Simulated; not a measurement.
# V_H-Cd_Ba in BaH2 (Pnma), charge +2, part 2 of 2

Aim: the structure, spin and electronic states of V_H-Cd_Ba in BaH2 (Pnma) with charge +2. The model is a cell of 72 host atoms with 1 site emptied and Cd put on another atom's site.

Plane-wave PAW DFT, LDA; relaxation and single points of a defect supercell at fixed charge in a uniform background.

So far: Starting point; Relaxing the atoms, LDA.

### Step 3. Single point

Level of this step: plane-wave PAW DFT, LDA; single point of a charged defect supercell on the structure relaxed with LDA.

This run also reports how far each state near the gap is spread, and the spin density at the nuclei.

File qp2_M1.point/input.yaml:

```yaml
crystal:
  checkpoint: "../qp2_M1.relax.run"
  host: checkpoint
total_charge: 2
basis:
  ecutwfc: 420
  xc_grid: 2
hamiltonian:
  xc: lda
kpoints:
  mp_grid: { grid: [1, 1, 1], shift: [0.25, 0.25, 0.25] }
magnetization:
  spin_polarized: true
  initial_magnetization: 1
  spin_locking: { lock_magnetization: hard }
scf:
  occupations: { method: fixed }
  max_iter: 60
output:
  forces: true
  eigenvalues: true
  charged_corrections:
    epsilon: [4.77, 4.66, 4.9]
    static_epsilon: [10.0, 9.78, 11.08]
    defect_position: [0.398599, 0.583333, 0.729342]
  eigenstates: { localisation: true }
  populations: true
  efg: {}
checkpoint:
  write: "../qp2_M1.point.run"
  compress: false
  write_wavefunctions: false
  write_every: 100000
```

On the command line:

```sh
$ dft run input.yaml --threads 4 --pin off --max-ram 6594MiB --backend cpu --events-out ev --progress --plain --runs-dir out
```

Numbers of over 12 decimals in the logs are rounded to 6 here.

The program printed:

```text
[...]
crystal.checkpoint: the structure is that of <dir>, a `relax` run, at its step 19: its result, under lda at a charge of 2 e; 71 atoms read, 0 with a starting moment; no density is read with it (checkpoint.read); crystal.structure_sha256 for this input is
Cd, Ba: output.efg is read without spin–orbit coupling, which moves field gradients at and beside such atoms by some per cent and up to a factor of two; PAW files take it under magnetization.noncollinear and magnetization.spin_orbit
[...]
Crystal: 71 atoms, lattice volume = 1219.442 Å³
Basis set: ecut = 420 eV, 23851 PW (Γ), exchange–correlation on 180×180×108 points (8 copies of the dense FFT grid, shifted against one another)
Bands: 219, of which v1, the nominal top of the filled ones, is band 148 counted from 1 (147 counted from 0)
Symmetry: 1 space group operations
[...]
k-points: 1
[...]
Starting moments: Σ|m| = 1 μB on 71 of 71 sites
[...]
SCF iter   1: F=—  HF=-141875.629608 eV  |F-HF|=—  |Δ(HF+E_count)|=         —  Δρ=8.84e-2 (↑8.84e-2 ↓8.83e-2)  dr2=1.04e3  dr2_m=6.45e-3  M=1.000 μB ∫|m|=1.009 μB  β_m=0.30  ethr=3.10e-3  ⟨swp⟩=6.0  Hψ=1538  notcnv=0  defer=130
[...]
SCF iter  15: F=-141831.867776 eV  HF=-141831.867776 eV  |F-HF|=6.69e-10  |Δ(HF+E_count)|=  5.24e-10  Δρ=1.79e-7 (↑1.26e-7 ↓1.79e-7)  dr2=1.45e-9  dr2_m=7.67e-11  M=1.000 μB ∫|m|=1.063 μB  ethr=3.40e-12  ⟨swp⟩=3.0  Hψ=989  notcnv=0
SCF 1 converged in 15 iterations: F = -141831.867776 eV  dr2 = 1.45e-9
[...]
SCF converged after 15 iterations
[...]
Magnetization: 1.0000 μB (148.0000 up, 147.0000 down)
Absolute magnetization: 1.0633 μB (∫|ρ↑−ρ↓|, with the PAW one-centre terms)
[...]
Per-site moments (μB) at R_I (Å): [(0.00131621, 1.029716), (0.000623441, 1.050451), (0.000487884, 1.039098), [... 68 left out ...]
Free energy (F): -141831.867776 eV
[...]
Internal energy: -141831.867776 eV  (E = F + TS)
E sigma→0 (E₀):  -141831.867776 eV
Fermi energy:    5.285563 (↑ 5.285563, ↓ 5.260696) eV
[...]
--- Forces (eV/Å), atoms counted from 1 ---
  atom   1  Ba     0.00409664    -0.00525649    -0.00152947
  atom   2  Ba    -0.00445783     0.00015149     0.00187835
  [... 10 atoms left out ...]
  atom  13  Ba     0.00481866    -0.00408003     0.00488381
  [... 2 atoms left out ...]
  atom  16  Cd     0.00778079     0.00002382    -0.00618971
  atom  17  H      0.00117848     0.00021163    -0.00247215
  [... 3 atoms left out ...]
  atom  21  H      0.00049086     0.00047265     0.00260289
  atom  22  H     -0.00395097     0.00224126     0.00463225
  [... 1 atom left out ...]
  atom  24  Ba     0.00537890     0.01186136     0.01155983
  [... 3 atoms left out ...]
  atom  28  H      0.00027327     0.00001167    -0.00134811
  [... 20 atoms left out ...]
  atom  49  Ba    -0.00089920    -0.00105185    -0.00066644
  [... 4 atoms left out ...]
  atom  54  H      0.00007113    -0.00242789    -0.00417072
  [... 11 atoms left out ...]
  atom  66  H      0.00286727     0.00006347    -0.00706987
  [... 5 atoms left out ...]
  max |Σ_I F_I| component: 5.71e-6 eV/Å
--- PAW observables at the nuclei: V_zz in 10²¹ V/m², potentials from the cell's mean, atoms counted from 1 ---
  [... 24 lines on atoms farther from the defect left out ...]
  atom  13  Ba V_zz =   +13.136071   η = 0.0345   by run symmetry: allowed
            electrostatic potential = -9621.929206 V   contact ρ = 2057503.452168 e/Å³   contact ρ_s (e/Å³): all electrons -0.080802, valence -0.082526
  [... 4 lines on atoms farther from the defect left out ...]
  atom  16  Cd V_zz =    -5.818173   η = 0.9700   by run symmetry: allowed
[...]
atom  17  H  V_zz =    -0.070957   η = 0.3384   by run symmetry: allowed
[...]
atom  21  H  V_zz =    +0.398580   η = 0.0472   by run symmetry: allowed
[...]
atom  22  H  V_zz =    +0.413101   η = 0.2425   by run symmetry: allowed
[...]
atom  24  Ba V_zz =   +12.582217   η = 0.4944   by run symmetry: allowed
[...]
atom  28  H  V_zz =    -0.051551   η = 0.3214   by run symmetry: allowed
[...]
atom  49  Ba V_zz =   +12.347921   η = 0.3601   by run symmetry: allowed
[...]
atom  54  H  V_zz =    +0.093579   η = 0.5248   by run symmetry: allowed
[...]
atom  66  H  V_zz =    +0.523441   η = 0.0822   by run symmetry: allowed
[...]
F Makov-Payne    = n/a  (the rows are of the electrons' constant alone; dft place-levels tells what screens the charge)
[...]
--- Band table (eV) ---
[...]
--- Löwdin populations: 71 sites ---
  site symbol       q [e]    m [muB]
     0     Ba      8.4578    -0.0001
     1     Ba      8.4640     0.0002
  [... 10 atoms left out ...]
    12     Ba      8.4468    -0.0005
  [... 2 atoms left out ...]
    15     Cd     18.7316     0.0226
    16      H      1.6133     0.0070
  [... 3 atoms left out ...]
    20      H      1.5153     0.1188
    21      H      1.4929     0.1290
  [... 1 atom left out ...]
    23     Ba      8.4534     0.0003
  [... 3 atoms left out ...]
    27      H      1.6188     0.0059
  [... 20 atoms left out ...]
    48     Ba      8.4592     0.0028
  [... 4 atoms left out ...]
    53      H      1.5824     0.0554
  [... 11 atoms left out ...]
    65      H      1.5362    -0.0010
  [... 5 atoms left out ...]
  spilling = 0.020872 (of n_electrons = 295.000000)
```

The job ended after 22 s (4 threads of AMD EPYC 9R45, shared host; peak memory 2.9 GiB; 84 s of CPU time).

States next to the filling edge at the first k-point, on the run's own zero (eigenstates.tsv). The participation number counts the atoms that a state is spread over, of 71; bands count from 0.

```tsv
spin	band	energy (eV)	occupation	participation	largest share on	share
down	141	4.902	1.00	23.6	H58	0.13
down	142	4.940	1.00	33.2	H19	0.09
down	143	4.980	1.00	31.1	H17	0.08
down	144	5.069	1.00	26.9	H54	0.12
down	145	5.233	1.00	42.8	H45	0.04
down	146	5.261	1.00	32.6	H28	0.07
down	147	5.421	0.00	19.0	H21	0.11
down	148	7.833	0.00	28.0	H66	0.08
down	149	7.964	0.00	35.4	H66	0.07
down	150	8.152	0.00	55.2	H29	0.04
down	151	8.246	0.00	51.6	Ba14	0.04
up	142	4.897	1.00	30.4	H28	0.08
up	143	4.952	1.00	28.9	H17	0.11
up	144	5.016	1.00	31.9	H54	0.08
up	145	5.190	1.00	39.4	H21	0.07
up	146	5.222	1.00	44.8	H41	0.05
up	147	5.286	1.00	50.7	H11	0.04
up	148	7.814	0.00	27.4	H66	0.08
up	149	7.943	0.00	35.8	H66	0.07
up	150	8.133	0.00	52.2	H29	0.04
up	151	8.224	0.00	54.4	H21	0.04
up	152	8.347	0.00	56.4	Ba15	0.04
```

Under LDA at one point at (¼, ¼, ¼), the highest filled state is spin up, spread over 51 of 71 atoms, and the lowest empty one, 0.14 eV above it, is spin down, spread over 19 of 71 atoms.

Löwdin populations of the atoms near the centre, and their excess over far atoms of the same element, which can also hold differences between inequivalent host sites (the log counts sites from 0):

```tsv
atom	distance from the centre (Å)	electrons	excess
H66	1.51	1.536	-0.077
Cd16	2.15	18.732	-
H54	2.60	1.582	-0.031
H21	2.64	1.515	-0.098
H17	2.90	1.613	0.000
Ba49	3.02	8.459	-0.003
H28	3.02	1.619	0.005
H22	3.05	1.493	-0.121
```

The largest moments in the atoms' spheres: H20 0.08, H22 0.08, H21 0.07, H33 0.07, H54 0.05, Cd16 0.04 μB.

Isotropic hyperfine couplings from the contact spin densities (Fermi contact term with core polarisation, no dipolar part), the largest:

```tsv
atom	isotope	distance from the centre (Å)	contact spin density (e/Å³)	A (MHz)
H22	1H	3.05	0.275	182.2
Cd16	111Cd	2.15	-1.25	175.7
H20	1H	3.82	0.258	171.2
H21	1H	2.64	0.256	169.6
H33	1H	3.42	0.225	149.4
H54	1H	2.60	0.118	78.0
H8	1H	5.46	0.0948	62.8
H59	1H	3.84	0.0866	57.4
H42	1H	6.28	0.0855	56.6
H11	1H	4.31	0.0836	55.4
```

From the caveats of place-levels on the LDA run of this state at one point at (¼, ¼, ¼), each cut to its opening words:

- charge +2 (1 μB): how wide its charge is, is not read beside other atoms or cores, and a band state would take no correction
- charge +2 (1 μB): a band-filling correction moves a carrier to the host's band edge, which changes its energy by -0.253 eV
- charge +2 (1 μB): its alignment with the host at atomic sites is doubtful: a part of the defect, H at [0.4250, 0.5833, 0.5718], stands 3.39 Å off another part, at or past 3.26 Å [...]
- charge +2 (1 μB): the far atoms show a dipole or second moment of the defect's charge, for which the correction takes or leaves out 0.349 eV: further moments aren't read, and [...]

### Step 4. What came out

```yaml
charge: +2
total_moment: 1.00 μB, locked in the input
energy_gained_in_the_first_finished_relaxation_of_this_state_as_set_up: 3.18 eV, from the randomly displaced start
largest_displacement_from_the_ideal_sites: 1.36 Å
atoms_nearest_to_the_centre: H 1.51, Cd 2.15, H 2.60, H 2.64, H 2.90, Ba 3.02, H 3.02, H 3.05 Å
highest_filled_state_at_the_first_k_point: spin up, spread over 51 of 71 atoms
lowest_empty_state_at_the_first_k_point: 0.14 eV above it, spin down, spread over 19 of 71 atoms
largest_moment_in_an_atom_s_sphere: 0.08 μB on H20; 2 others come within a tenth of that
```

At charge +2 the cell relaxes by 3.18 eV from its start (a figure that depends in part on that start) in its first finished relaxation; after the last one (LDA) atoms stand up to 1.36 Å from the ideal sites; at the first k-point the highest filled state is spread over 51 of 71 atoms and the lowest empty one lies 0.14 eV above it. place-levels (LDA) holds charge +2 at 1 μB, and puts (+2/+1) at -0.12 eV (with band filling) above the valence top, with a gap of 2.32 eV. The energy fell by 3.176 eV from the randomly displaced start; against the sites as typed, H66 ends farthest off, by 1.36 Å, once the mean shift is taken out. Atoms in the farther half of the cell moved by 0.10 Å (median): the host may distort by itself, the coarse k-points may move its atoms, or the cell is too small for the defect's strain, so these moves and energies may not be those of an isolated defect. Under LDA at one point at (¼, ¼, ¼), the place-levels run that reads this state adds a band-filling term of -0.25 eV, which it does where it finds carriers beyond a band edge of the host. Under LDA the spin or a carrier reads as spread out; as far as it is, those hyperfine couplings shrink as the cell grows and aren't those of a centre alone. What this leaves open: one k-point off the zone centre stands for the whole zone; the images are only 7.6 Å apart; LDA makes the gap too small and tends to spread out bound carriers; spin–orbit coupling, which can matter with heavy atoms, is left out.

[Logs are printed without paths, hosts, clocks, repeated set-up lines and the standing remarks that a program may print on its own settings, such as how far it seeks lower states.]

[Hosts, paths, dates, database ids (printed as entryN), source tags and the programs' standing remarks are cut or masked in the printed files.]

[A defect's name tells the site on which it was built; relaxed atoms can leave that site.]

[For some hosts the program warned that the k-mesh of the response run may be too coarse for force constants and the static dielectric constant; such warnings are not shown here.]
